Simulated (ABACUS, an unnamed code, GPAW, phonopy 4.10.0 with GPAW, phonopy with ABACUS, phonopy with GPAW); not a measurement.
# BAs (F-43m): zone-centre modes from displaced atoms, part 2 of 2

Aim: the zone-centre modes of BAs (F-43m) from the forces on displaced atoms, in more than one program.

ABACUS 3.10.1; DFT PBE, scalar-relativistic, plane waves, PseudoDojo norm-conserving pseudopotentials (first level; the others are named where they enter).

So far. Step 4 (Displaced cells, ABACUS PBE (own cell)): The largest force component is 0.34 eV/Å. Step 5 (Force constants by phonopy, ABACUS PBE (own cell)): The lowest optical mode at Γ lies at 678 cm⁻¹.

### Step 8. Force constants by phonopy, GPAW PBE (own cell)

Level of this step: DFT PBE, scalar-relativistic, plane waves, GPAW PAW setups (phonopy 4.10.0 with GPAW).

Input file phonons.py:

```python
import numpy as np
import phonopy

ph = phonopy.load('phonopy_disp.yaml', produce_fc=False, is_nac=False)
f = np.load('forces.npy')
ph.forces = f - f.mean(axis=1, keepdims=True)
ph.produce_force_constants()
ph.symmetrize_force_constants()
ph.run_qpoints([[0, 0, 0]])
print('THz', np.round(ph.qpoints.frequencies[0], 3))
ph.set_irreps([0, 0, 0], degeneracy_tolerance=0.05)
ph.show_irreps()
```

The run is started by

```
$ python phonons.py
```

The program printed:

```text
THz [-0.    -0.    -0.    20.447 20.447 20.447]

-------------------------------
  Irreducible representations
-------------------------------
q-point: [0. 0. 0.]
Point group: -43m
Point group at q-point: -43m

Original rotation matrices:

     1         2         3         4         5         6
 --------  --------  --------  --------  --------  --------
  1  0  0   0  1  0   0  0  1  -1 -1 -1  -1 -1 -1   1  0  0
  0  1  0   0  0  1  -1 -1 -1   1  0  0   0  0  1  -1 -1 -1
  0  0  1  -1 -1 -1   1  0  0   0  1  0   0  1  0   0  0  1

     7         8         9        10        11        12
 --------  --------  --------  --------  --------  --------
  0  1  0   0  0  1  -1 -1 -1   1  0  0   0  1  0   0  0  1
  1  0  0   0  1  0   1  0  0   0  1  0   0  0  1  -1 -1 -1
 -1 -1 -1   1  0  0   0  0  1  -1 -1 -1   1  0  0   0  1  0

    13        14        15        16        17        18
 --------  --------  --------  --------  --------  --------
  1  0  0   0  1  0   0  0  1  -1 -1 -1   0  1  0   0  0  1
 -1 -1 -1   1  0  0   0  1  0   0  0  1  -1 -1 -1   1  0  0
  0  1  0   0  0  1  -1 -1 -1   1  0  0   0  0  1  -1 -1 -1

    19        20        21        22        23        24
 --------  --------  --------  --------  --------  --------
 -1 -1 -1   1  0  0   0  0  1  -1 -1 -1   1  0  0   0  1  0
  0  1  0   0  0  1   1  0  0   0  1  0   0  0  1  -1 -1 -1
  1  0  0   0  1  0   0  1  0   0  0  1  -1 -1 -1   1  0  0

Transformation matrix:

 0.000  0.500  0.500
-0.500 -0.500 -0.000
 0.500  0.000  0.500

Rotation matrices after transformation matrix:

     E        S4        C2        S4        C2        sgd
 --------  --------  --------  --------  --------  --------
  1  0  0   0  1  0  -1  0  0   0 -1  0   1  0  0   0  1  0
  0  1  0  -1  0  0   0 -1  0   1  0  0   0 -1  0   1  0  0
  0  0  1   0  0 -1   0  0  1   0  0 -1   0  0 -1   0  0  1

    C2        sgd       C3        sgd       C3        S4
 --------  --------  --------  --------  --------  --------
 -1  0  0   0 -1  0   0  0  1   0  0 -1   0  0  1   0  0 -1
  0  1  0  -1  0  0   1  0  0   0  1  0  -1  0  0   0 -1  0
  0  0 -1   0  0  1   0  1  0  -1  0  0   0 -1  0   1  0  0

    C3        sgd       C3        S4        C3        S4
 --------  --------  --------  --------  --------  --------
  0  0 -1   0  0  1   0  0 -1   0  0  1   0  1  0  -1  0  0
  1  0  0   0  1  0  -1  0  0   0 -1  0   0  0  1   0  0 -1
  0 -1  0   1  0  0   0  1  0  -1  0  0   1  0  0   0  1  0

    C3        sgd       C3        sgd       C3        S4
 --------  --------  --------  --------  --------  --------
  0 -1  0   1  0  0   0 -1  0   1  0  0   0  1  0  -1  0  0
  0  0  1   0  0 -1   0  0 -1   0  0  1   0  0 -1   0  0  1
 -1  0  0   0 -1  0   1  0  0   0  1  0  -1  0  0   0 -1  0

Character table:

  1 (   0.000): T2
    ( 3,   0.0) ( 1, 180.0) ( 1, 180.0) ( 1, 180.0) ( 1, 180.0) ( 1,   0.0)
    ( 1, 180.0) ( 1,   0.0) ( 0,   0.0) ( 1,   0.0) ( 0,   0.0) ( 1, 180.0)
    ( 0,   0.0) ( 1,   0.0) ( 0,   0.0) ( 1, 180.0) ( 0,   0.0) ( 1, 180.0)
    ( 0,   0.0) ( 1,   0.0) ( 0,   0.0) ( 1,   0.0) ( 0,   0.0) ( 1, 180.0)

  4 (  20.447): T2
    ( 3,   0.0) ( 1, 180.0) ( 1, 180.0) ( 1, 180.0) ( 1, 180.0) ( 1,   0.0)
    ( 1, 180.0) ( 1,   0.0) ( 0,   0.0) ( 1,   0.0) ( 0,   0.0) ( 1, 180.0)
    ( 0,   0.0) ( 1,   0.0) ( 0,   0.0) ( 1, 180.0) ( 0,   0.0) ( 1, 180.0)
    ( 0,   0.0) ( 1,   0.0) ( 0,   0.0) ( 1,   0.0) ( 0,   0.0) ( 1, 180.0)
```

Worked out from the results:

* highest optical zone-centre mode (no LO-TO term): 682.0 cm⁻¹
* lowest optical zone-centre mode: 682.0 cm⁻¹

No LO-TO term; unit eigenvectors of the mass-weighted matrix. Modes at Γ, with each element's share of the kinetic energy:

| mode | frequency (cm⁻¹) | symmetry | B % | As % |
| --- | --- | --- | --- | --- |
| 1 | 0.0 | T2 | 13 | 87 |
| 2 | 0.0 | T2 | 13 | 87 |
| 3 | 0.0 | T2 | 13 | 87 |
| 4 | 682.0 | T2 | 87 | 13 |
| 5 | 682.0 | T2 | 87 | 13 |
| 6 | 682.0 | T2 | 87 | 13 |

The highest optical mode goes from 678 cm⁻¹ in the first level to 682 cm⁻¹, in a cell 0.4 % larger.

### Step 9. Side by side: ABACUS PBE PseudoDojo 76 (own cell) and GPAW PBE 650 (own cell)

Both runs label their modes, so like is set beside like.

Numbers from this step:

* root-mean-square difference: 3.78 cm⁻¹
* largest difference: 3.78 cm⁻¹

Optical modes, paired by symmetry label. Frequencies side by side, by row:

| q (reciprocal lattice) | mode | ABACUS PBE PseudoDojo 76 (own cell) (cm⁻¹) | GPAW PBE 650 (own cell) (cm⁻¹) |
| --- | --- | --- | --- |
| 0 0 0 | 4 | 678.3 | 682 |
| 0 0 0 | 5 | 678.3 | 682 |
| 0 0 0 | 6 | 678.3 | 682 |

The largest difference on the solved modes is 3.8 cm⁻¹, 0.56 % of the first level's highest frequency, on a mode that goes from 678 to 682 cm⁻¹.

### Step 10. The ladder

Results are set side by side.

Optical modes at the zone centre, no LO-TO term. Levels:

| level | volume (Å³/atom) | highest (cm⁻¹) | median (cm⁻¹) | lowest optical (cm⁻¹) | imaginary modes |
| --- | --- | --- | --- | --- | --- |
| ABACUS PBE PseudoDojo 76 (own cell) | 13.9 | 678.3 | 678.3 | 678.3 | 0 |
| GPAW PBE 650 (own cell) | 13.95 | 682 | 682 | 682 | 0 |

The highest mode spans 678.3 to 682.0 cm⁻¹ over the rows.

### Step 11. Results

| Item | Value |
| --- | --- |
| space group after relaxation | F-43m |
| highest and lowest optical mode, ABACUS PBE PseudoDojo 76 (own cell) | 678 and 678 cm⁻¹ |
| highest and lowest optical mode, GPAW PBE 650 (own cell) | 682 and 682 cm⁻¹ |
| highest optical zone-centre mode (no LO-TO term) (first level) | 678.3 cm⁻¹ |

In words: With ABACUS PBE the optical modes of BAs at the zone centre lie at 678 cm⁻¹, so it is stable at Γ. Without the LO-TO term the highest polar mode is the transverse one. Each in its own relaxed cell, GPAW PBE 650 misses ABACUS PBE PseudoDojo 76 by 0.56 % of its highest frequency (root mean square). No row of the table has an imaginary mode at the zone centre; other wavevectors were not solved. No LO-TO term was added to the displaced-cell results, so polar modes near Γ lack their splitting. These are harmonic frequencies at zero temperature: anharmonic shifts and linewidths and thermal expansion are left out.

Measured cost of this study's runs, whether or not they are used above (PBE, BAs, 2 atoms), on shared hosts:

| program | run | k-mesh | cutoff | supercell | hardware | wall time |
| --- | --- | --- | --- | --- | --- | --- |
| unnamed code | SCF | 6×6×6 | 420 eV | – | 2 threads of AMD EPYC 7R13 (Zen 3) | 0.43 s |

[Host names and launcher messages were left out of these logs when they were recorded.]

[Logs are printed without paths, hosts, clocks, repeated set-up lines and the standing remarks that a program may print on its own settings, such as how far it seeks lower states.]

[Hosts, paths, dates, database ids (printed as entryN), source tags and the programs' standing remarks are cut or masked in the printed files.]
